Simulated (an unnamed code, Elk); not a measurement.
# Polarisability and absorbance of two-dimensional TiSe2 (model structure)

A sheet has no bulk dielectric constant, so the results for TiSe2 (model structure) are given per area. The cell was made here by substitution or stacking, whether or not such a phase is known. The cell is first relaxed with the unnamed code.

Method: DFT, PBEsol, all-electron APW+lo, Dirac cores, scalar-relativistic bands, independent-particle optical response without local fields, in Elk 11.2.3 (patched build).

## Step 1: Starting point

The cell holds 3 atoms: 2 Se and 1 Ti. Cell: a = 3.496 Å, b = 3.496 Å, c = 30.123 Å, α = 90.0°, β = 90.0°, γ = 60.0°. All Te replaced by Se in a single layer of TiTe2. Vacuum lies along c. The height across the vacuum is the one that the program set for its solve, not the one typed.

## Step 2: Relaxation

The structure was built or cut out here, so it is relaxed before any spectrum is computed.

This step: DFT, PBEsol, plane-wave PAW, default files, scalar-relativistic, relaxation (unnamed code).

The input, input.yaml:

```yaml
crystal:
  lattice:
    - [3.4963238535, -2.9e-09, 0.0]
    - [1.7481619292, 3.0279052755, 0.0]
    - [0.0, 0.0, 19.4153488]
  atoms:
    - { symbol: Se, position: [0.0, 0.0, 0.58141877] }
    - { symbol: Se, position: [0.6666666667, 0.6666666667, 0.41858123] }
    - { symbol: Ti, position: [0.3333333333, 0.3333333333, 0.5] }
  periodic: [true, true, false]
kpoints:
  mp_grid: { grid: [7, 7, 1] }
scf:
  occupations: { method: fermi_dirac, width: 0.05 }
hamiltonian:
  xc: pbesol
output:
  forces: true
  stress: true
  write_density: true
  write_potential: true
  elf: true
  volumetric_format: npy
relax:
  f_tol: 0.02
  max_steps: 50
  cell: {}
```

The run is started by

```console
$ dft run input.yaml --threads 2 --pin off --max-ram 5120MiB --backend cpu --events-out ev --progress --plain --runs-dir out
```

Numbers of over 12 decimals in the logs are rounded to 6 here.

What it wrote:

```text
Warning: crystal.periodic: the lattice vector that does not repeat stood 0.000° off the slab's normal, 19.415 Å along it as the deck builds it. The run solves the slab on a vector along the normal, 30.123 Å long, with every atom where it was (on the deck's vector they left 16.25 Å outside them, and the widest stretch free of ions among them is 1.58 Å). A fractional position that the run reports is one of the run's ce [...]
crystal.periodic: the lattice vector that does not repeat stood 0.000° off the slab's normal, 19.415 Å along it as the deck builds it. The run solves the slab on a vector along the normal, 30.123 Å long, with every atom where it was (on the deck's vector they left 16.25 Å outside them, and the widest stretch free of ions among them is 1.58 Å). A fractional position that the run reports is one of the run's cell, which [...]
Engine: dft, x86_64-unknown-linux-gnu
Pseudopotentials: kind: paw
Pseudopotential: Se, paw, valence charge 16, recommended cutoff 420 eV (normal), Se.paw
Pseudopotential: Ti, paw, valence charge 12, recommended cutoff 420 eV (normal), Ti.paw
Functional definition: PBEsol
  exchange = pbesol_x
  correlation = pbesol_c
Crystal: 3 atoms, lattice volume = 318.899 Å³
Basis set: ecut = 420 eV, 6203 PW (Γ), exchange–correlation on 48×48×432 points (8 copies of the dense FFT grid, shifted against one another)
Bands: 27, of which v1, the nominal top of the filled ones, is band 22 counted from 1 (21 counted from 0)
Symmetry: 12 space group operations
Space group: P-3m1 (ITA 164), of the structure as read, at distance tolerance 6.8e-5 Å
k-points: 8 of 49
Non-local potential: Se, projectors of the file, l = 0: 2, l = 1: 2, l = 2: 3, l = 3: 1
Non-local potential: Ti, projectors of the file, l = 0: 3, l = 1: 2, l = 2: 3, l = 3: 1
PAW form: soft (Blöchl's): semilocal exchange-correlation on the pseudo side does not see the compensation charge
PAW frozen core: Se, regenerated for the run's functional, and the local potential with it (the file was generated under x = pbe(κ = 0.804, μ = 0.219515), c = pbe(β = 0.066725))
PAW frozen core: Ti, regenerated for the run's functional, and the local potential with it (the file was generated under x = pbe(κ = 0.804, μ = 0.219515), c = pbe(β = 0.066725))
PAW one-centre angular grid: Se, 590 points (default); XC on 64 Gauss nodes
PAW one-centre angular grid: Ti, 590 points (default); XC on 64 Gauss nodes
Initial density: superposition of atomic densities (neutral atoms: chi_scale 0, normalization atom), corrected by the library's trained network
Initial wavefunctions: pseudopotential atomic-orbital guess
Functional: x = pbesol(κ = 0.804, μ = 0.123457), c = pbesol(β = 0.046)
SCF iter   1: F=—  HF=-13325.638026 eV  |F-HF|=—  |Δ(HF+E_count)|=         —  Δρ=1.96e-3  dr2=1.19e-2  ethr=1.77e-3  ⟨swp⟩=11.4  Hψ=1225  notcnv=0
preconditioner: auto → LDOS  [insulator: Δε(μ)=0.266 eV  Ē_g=7.100 eV  σ=0.050 eV  W_gap=0.65  n_scr=18 (ndim 8)  ℏωp=8.3 eV  f_vac=0.771  D(μ)=1.16/eV (n_scr^D=6)  ε∞_Penn≈2.4  β→1.0]
SCF iter   2: F=—  HF=-13325.633621 eV  |F-HF|=—  |Δ(HF+E_count)|=   4.40e-3  Δρ=1.48e-3  dr2=6.53e-3  ethr=2.71e-5  ⟨swp⟩=3.6  Hψ=610  notcnv=0
SCF iter   3: F=—  HF=-13325.632163 eV  |F-HF|=—  |Δ(HF+E_count)|=   1.46e-3  Δρ=4.13e-4  dr2=7.36e-4  ethr=1.48e-5  ⟨swp⟩=2.9  Hψ=482  notcnv=0
SCF iter   4: F=—  HF=-13325.632077 eV  |F-HF|=—  |Δ(HF+E_count)|=   8.67e-5  Δρ=6.19e-5  dr2=1.44e-5  ethr=1.67e-6  ⟨swp⟩=3.1  Hψ=366  notcnv=0
SCF iter   5: F=—  HF=-13325.632154 eV  |F-HF|=—  |Δ(HF+E_count)|=   7.68e-5  Δρ=2.16e-5  dr2=1.35e-6  ethr=3.27e-8  ⟨swp⟩=3.2  Hψ=454  notcnv=0
SCF iter   6: F=-13325.632157 eV  HF=-13325.632157 eV  |F-HF|=5.44e-7  |Δ(HF+E_count)|=   2.94e-6  Δρ=5.24e-6  dr2=6.11e-8  ethr=2.27e-10  ⟨swp⟩=12.0  Hψ=1977  notcnv=0
SCF 1 converged in 6 iterations: F = -13325.632157 eV  dr2 = 6.11e-8
  greatest PAW one-centre occupation: 1.000 electrons in one spin orbital (limit 2), on the Se atom at site 1 (counted from 0), in its partial waves of l = 2
relax step   1: F+E_penalty+E_count = -13325.63215710 eV  Δ(F+E_penalty+E_count) = +0.000e0 eV  max|allowed force component| = 4.718e-1 eV/Å  Δτ_max = 0.0000 Å  P = -1.525 N/m  Ω = 318.899 Å³  fix = [c, alpha, beta]  reactions: c -0.000 N/m  (6 SCF iters, dr2 threshold 1.00e-7 eV, accepted)
Crystal: 3 atoms, lattice volume = 318.073 Å³
Initial density: handed on by an earlier stage of this run
Initial wavefunctions: those handed on with the density
iter 1 solved again at ethr=1.36e-4 eV; its pass at ethr=3.10e-3 eV (dr2=6.00e-2 eV) is discarded
SCF iter   1: F=—  HF=-13325.647929 eV  |F-HF|=—  |Δ(HF+E_count)|=         —  Δρ=2.93e-3  dr2=6.89e-2  ethr=1.36e-4  ⟨swp⟩=2.0  Hψ=1255  notcnv=0
preconditioner: auto → LDOS  [insulator: Δε(μ)=0.414 eV  Ē_g=7.209 eV  σ=0.050 eV  W_gap=0.67  n_scr=18 (ndim 8)  ℏωp=8.3 eV  f_vac=0.777  D(μ)=1.12/eV (n_scr^D=6)  ε∞_Penn≈2.3  β→1.0]
SCF iter   2: F=—  HF=-13325.651605 eV  |F-HF|=—  |Δ(HF+E_count)|=   3.68e-3  Δρ=3.66e-3  dr2=1.03e-1  ethr=1.36e-4  ⟨swp⟩=2.9  Hψ=362  notcnv=0
SCF iter   3: F=—  HF=-13325.639590 eV  |F-HF|=—  |Δ(HF+E_count)|=   1.20e-2  Δρ=4.19e-4  dr2=8.05e-4  ethr=1.36e-4  ⟨swp⟩=2.8  Hψ=339  notcnv=0
SCF iter   4: F=—  HF=-13325.639374 eV  |F-HF|=—  |Δ(HF+E_count)|=   2.16e-4  Δρ=9.21e-5  dr2=8.54e-5  ethr=1.83e-6  ⟨swp⟩=3.9  Hψ=500  notcnv=0
SCF iter   5: F=—  HF=-13325.639427 eV  |F-HF|=—  |Δ(HF+E_count)|=   5.24e-5  Δρ=3.28e-5  dr2=3.44e-6  ethr=1.94e-7  ⟨swp⟩=3.9  Hψ=460  notcnv=0
SCF iter   6: F=—  HF=-13325.639431 eV  |F-HF|=—  |Δ(HF+E_count)|=   4.10e-6  Δρ=1.13e-5  dr2=6.78e-7  ethr=6.82e-10  ⟨swp⟩=14.9  Hψ=1889  notcnv=0
SCF iter   7: F=-13325.639431 eV  HF=-13325.639431 eV  |F-HF|=3.45e-9  |Δ(HF+E_count)|=   2.64e-7  Δρ=2.82e-6  dr2=9.03e-8  ethr=6.82e-10  ⟨swp⟩=12.2  Hψ=1546  notcnv=0
SCF 2 converged in 7 iterations: F = -13325.639431 eV  dr2 = 9.03e-8
relax step   2: F+E_penalty+E_count = -13325.63943099 eV  Δ(F+E_penalty+E_count) = -7.274e-3 eV  max|allowed force component| = 4.118e-1 eV/Å  Δτ_max = 0.0778 Å  P = +0.426 N/m  Ω = 318.073 Å³  energy of the carried Pulay correction = +1.621e-5 eV  fix = [c, alpha, beta]  reactions: c +0.000 N/m  (7 SCF iters, dr2 threshold 3.00e-7 eV, accepted)
Crystal: 3 atoms, lattice volume = 315.969 Å³
Basis set: ecut = 420 eV, 6167 PW (Γ), exchange–correlation on 48×48×432 points (8 copies of the dense FFT grid, shifted against one another)
iter 1 solved again at ethr=2.61e-5 eV; its pass at ethr=3.10e-3 eV (dr2=1.15e-2 eV) is discarded
SCF iter   1: F=—  HF=-13325.656731 eV  |F-HF|=—  |Δ(HF+E_count)|=         —  Δρ=1.29e-3  dr2=1.06e-2  ethr=2.61e-5  ⟨swp⟩=3.0  Hψ=1207  notcnv=0
preconditioner: auto → LDOS  [insulator: Δε(μ)=0.328 eV  Ē_g=7.233 eV  σ=0.050 eV  W_gap=0.67  n_scr=18 (ndim 8)  ℏωp=8.4 eV  f_vac=0.773  D(μ)=1.12/eV (n_scr^D=6)  ε∞_Penn≈2.3  β→1.0]
SCF iter   2: F=—  HF=-13325.657262 eV  |F-HF|=—  |Δ(HF+E_count)|=   5.31e-4  Δρ=1.63e-3  dr2=1.84e-2  ethr=2.42e-5  ⟨swp⟩=2.9  Hψ=358  notcnv=0
SCF iter   3: F=—  HF=-13325.655345 eV  |F-HF|=—  |Δ(HF+E_count)|=   1.92e-3  Δρ=1.15e-4  dr2=3.00e-5  ethr=2.42e-5  ⟨swp⟩=2.9  Hψ=325  notcnv=0
SCF iter   4: F=—  HF=-13325.655396 eV  |F-HF|=—  |Δ(HF+E_count)|=   5.12e-5  Δρ=5.37e-5  dr2=2.16e-5  ethr=6.81e-8  ⟨swp⟩=4.0  Hψ=496  notcnv=0
SCF iter   5: F=—  HF=-13325.655395 eV  |F-HF|=—  |Δ(HF+E_count)|=   1.59e-6  Δρ=1.55e-5  dr2=8.24e-7  ethr=4.92e-8  ⟨swp⟩=3.2  Hψ=444  notcnv=0
SCF iter   6: F=-13325.655396 eV  HF=-13325.655396 eV  |F-HF|=3.40e-8  |Δ(HF+E_count)|=   1.18e-6  Δρ=4.76e-6  dr2=9.93e-8  ethr=6.82e-10  ⟨swp⟩=14.6  Hψ=1822  notcnv=0
SCF 3 converged in 6 iterations: F = -13325.655396 eV  dr2 = 9.93e-8
relax step   3: F+E_penalty+E_count = -13325.65539607 eV  Δ(F+E_penalty+E_count) = -1.597e-2 eV  max|allowed force component| = 1.359e-2 eV/Å  Δτ_max = 0.0415 Å  P = -0.186 N/m  Ω = 315.969 Å³  energy of the carried Pulay correction = +5.768e-5 eV  fix = [c, alpha, beta]  reactions: c -0.000 N/m  (6 SCF iters, dr2 threshold 3.00e-7 eV, accepted)
[...]
relax step   4: F+E_penalty+E_count = -13325.65559709 eV  Δ(F+E_penalty+E_count) = -2.010e-4 eV  max|allowed force component| = 3.227e-3 eV/Å  Δτ_max = 0.0009 Å  P = -0.046 N/m  Ω = 315.144 Å³  energy of the carried Pulay correction = +7.402e-5 eV  fix = [c, alpha, beta]  reactions: c -0.000 N/m  (5 SCF iters, dr2 threshold 5.02e-8 eV, accepted)
Initial wavefunctions: pseudopotential atomic-orbital guess (no wavefunctions were taken with the density)
iter 1 solved again at ethr=1.58e-6 eV; its pass at ethr=3.10e-3 eV (dr2=6.95e-4 eV) is discarded
SCF iter   1: F=—  HF=-13325.655453 eV  |F-HF|=—  |Δ(HF+E_count)|=         —  Δρ=4.42e-6  dr2=5.15e-8  ethr=1.58e-6  ⟨swp⟩=5.2  Hψ=1889  notcnv=0
eigensolver tolerance schedule: the retry pair's looser diagonalisation over-reported the residual by 13487.96 of it (diagonalisation noise at an unbounded share of the residual, at the tolerance the schedule requests for it); recorded, not acted on — ethr = c·dr2/N_el stays at c = 1.0e-1
preconditioner: auto → LDOS  [insulator: Δε(μ)=0.304 eV  Ē_g=7.216 eV  σ=0.050 eV  W_gap=0.66  n_scr=18 (ndim 8)  ℏωp=8.4 eV  f_vac=0.774  D(μ)=1.13/eV (n_scr^D=6)  ε∞_Penn≈2.3  β→1.0]
SCF iter   2: F=—  HF=-13325.655525 eV  |F-HF|=—  |Δ(HF+E_count)|=   7.14e-5  Δρ=3.98e-6  dr2=2.14e-7  ethr=1.17e-10  ⟨swp⟩=5.4  Hψ=703  notcnv=0
SCF iter   3: F=—  HF=-13325.655525 eV  |F-HF|=—  |Δ(HF+E_count)|=   4.82e-8  Δρ=1.09e-6  dr2=2.20e-9  ethr=1.17e-10  ⟨swp⟩=3.0  Hψ=414  notcnv=0
SCF iter   4: F=—  HF=-13325.655525 eV  |F-HF|=—  |Δ(HF+E_count)|=   5.46e-9  Δρ=6.43e-7  dr2=3.46e-9  ethr=4.99e-12  ⟨swp⟩=3.1  Hψ=474  notcnv=0
SCF iter   5: F=—  HF=-13325.655525 eV  |F-HF|=—  |Δ(HF+E_count)|=  8.99e-10  Δρ=1.89e-7  dr2=1.15e-10  ethr=4.99e-12  ⟨swp⟩=2.5  Hψ=298  notcnv=0
SCF iter   6: F=-13325.655525 eV  HF=-13325.655525 eV  |F-HF|=1.82e-12  |Δ(HF+E_count)|=   1.19e-9  Δρ=4.81e-8  dr2=8.87e-12  ethr=1.00e-12  ⟨swp⟩=10.0  Hψ=1491  notcnv=0
SCF 5 converged in 6 iterations: F = -13325.655525 eV  dr2 = 8.87e-12
relax step   5: F+E_penalty+E_count = -13325.65552484 eV  Δ(F+E_penalty+E_count) = +7.224e-5 eV  max|allowed force component| = 3.222e-3 eV/Å  Δτ_max = 0.0000 Å  P = -0.045 N/m  Ω = 315.144 Å³  fix = [c, alpha, beta]  reactions: c -0.000 N/m  stress off target by 4.54e-2 N/m on what of the cell is left free  SCF on the basis re-selected at this cell (its energy is not comparable with the rows above)  (6 SCF iters)
basis re-selected at this cell: Δ(F+E_penalty+E_count) = +7.224e-5 eV, ΔP = +0.000 N/m vs the last step (what re-selecting the basis moved, of the pressure what is left beyond the Pulay correction that the steps carried, after the strain that the cell walked since its last selection, with what the two solves' SCF thresholds leave and, on support functions, any second-order correction that the steps lacked; it is no m [...]
SCF converged after 6 iterations
Free energy (F): -13325.655525 eV
Harris-Foulkes:  -13325.655525 eV  (|F-HF|=1.82e-12)
Internal energy: -13325.646993 eV  (E = F + TS)
E sigma→0 (E₀):  -13325.651259 eV
Entropy (-TS):   -0.008532 eV (-2.844 meV/atom)
Fermi energy:    -5.413111 eV
--- Per-component energies (eV) ---
  E_band       = -1578.293130
  E_kinetic    = 510.120296
  E_local      = -104668.577405  (includes V_loc(G=0)·N_el)
  E_nonlocal   = -1177.882836
  E_hartree    = 51904.817985
  E_xc         = -304.457325
  E_vxc        = -319.053815  (∫ρ·V_xc dr)
  E_paw        = -4756.801192  (= ΣΔE_a)
  E_vpaw       = 267.465379  (= ΣTr[D̂ρ^β])
  E_aug_tail   = -0.001075  (compensation charges beyond the density's cutoff)
  E_ewald      = 45164.978273
  E_core_change = 2.156285  (= ΣΔE_core)
  E_smearing   = -0.008532  (= −TS)
  E_closure    = 0.000000  (closes the sum)
  Σ components = -13325.655525   (vs F -13325.655525, Δ=0.00e0)
--- Forces (eV/Å), atoms counted from 1 ---
  atom   1  Se     0.00000000    -0.00000000    -0.00322207
  atom   2  Se    -0.00000000     0.00000000     0.00322207
  atom   3  Ti    -0.00000000     0.00000000     0.00000000
  max |Σ_I F_I| component: 2.63e-30 eV/Å
--- 2D stress c σ (N/m, compression-positive) ---
       -0.045367       0.000000      -0.000000
        0.000000      -0.045367      -0.000000
       -0.000000      -0.000000      -0.000000
  P = ½ c Tr σ = -0.0454 N/m
--- Band table (eV; the first three rows and the last of 8) ---
  k-point 0: bands = [... 18 lower, -7.4790, -6.8310, -4.8236, -4.8236, -4.6966, -4.6966, -4.5265, -1.6160, ... 1 higher]
  k-point 1: bands = [... 18 lower, -7.4260, -6.5533, -6.3202, -5.6821, -4.7847, -3.9706, -3.9638, -2.4686, ... 1 higher]
  k-point 2: bands = [... 18 lower, -8.4977, -7.4375, -6.5681, -6.2326, -5.1477, -3.7576, -3.6587, -2.4444, ... 1 higher]
  k-point 7: bands = [... 18 lower, -8.7770, -8.0578, -7.7500, -7.4596, -4.1778, -3.8859, -3.6731, -2.5940, ... 1 higher]
  the weakly bound empty levels are not read free of the cell's end (no_gap_told)
--- Relaxed structure (4 steps of the walk, 4 accepted, 1 SCFs on fresh bases) ---
  F+E_penalty+E_count = -13325.65552484 eV   max|allowed force component| = 3.222e-3 eV/Å   (the final SCF, on the basis selected at the relaxed cell)
  cell:  # Å, volume = 315.1440 Å³
    - [3.475677, -2.847592443425774e-9, 0]
    - [1.737839, 3.010025, 0]
    - [0, 0, 30.123095]
  atoms:
    - { symbol: Se, position: [-3.7526529897752367e-19, -3.752652989775238e-19, 0.373567] }
    - { symbol: Se, position: [0.666667, 0.666667, 0.270967] }
    - { symbol: Ti, position: [0.333333, 0.333333, 0.322267] }
```

Run time: 7 s. Hardware: 2 threads of Intel Xeon 6975P-C (Granite Rapids), shared host; peak memory 0.65 GiB; 13 s of CPU time.

With the open boundary the program solves in a cell lengthened to 30.1 Å along the normal; volumes below are of that cell.

Relaxation path:

```csv
step,energy less that of the first step (eV),largest force component (eV/Å),volume (Å³)
1,0.0000,0.4718,318.90
2,-0.0073,0.4118,318.07
3,-0.0232,0.0136,315.97
4,-0.0234,0.0032,315.14
5*,-0.0234,0.0032,315.14
```

Relaxation steps marked * repeat the geometry before them on a plane-wave basis chosen anew for their cell, so energy and pressure can jump there.

The run keeps the 12 symmetry operations that it works with, so distortions that break them were not tested.

| cell as run | before | after | change |
| --- | --- | --- | --- |
| a (Å) | 3.496 | 3.476 | -0.6 % |
| b (Å) | 3.496 | 3.476 | -0.6 % |

The atoms that moved most (Å, along periodic axes as changes of fractional coordinates times the final cell, across vacuum about the mean position):

```csv
atom,dx,dy,dz,length
Se1,0.000,0.000,-0.035,0.035
Se2,0.000,0.000,0.035,0.035
```

The relaxed structure:

```xyz
3
Lattice="3.4757 0.0000 0.0000 1.7378 3.0100 0.0000 0.0000 0.0000 30.1231" Properties=species:S:1:pos:R:3
Se    0.0000    0.0000   11.2530
Se    3.4757    2.0067    8.1624
Ti    1.7378    1.0033    9.7077
```

The relaxation ends with a largest force component of 0.0032 eV/Å.

(Continued in part 2 of 2.)

[Machine, clock and banner lines and Python warnings are left out of the logs.]

[Logs are printed without paths, hosts, clocks, repeated set-up lines and the standing remarks that a program may print on its own settings, such as how far it seeks lower states.]

[Hosts, paths, dates, database ids (printed as entryN), source tags and the programs' standing remarks are cut or masked in the printed files.]
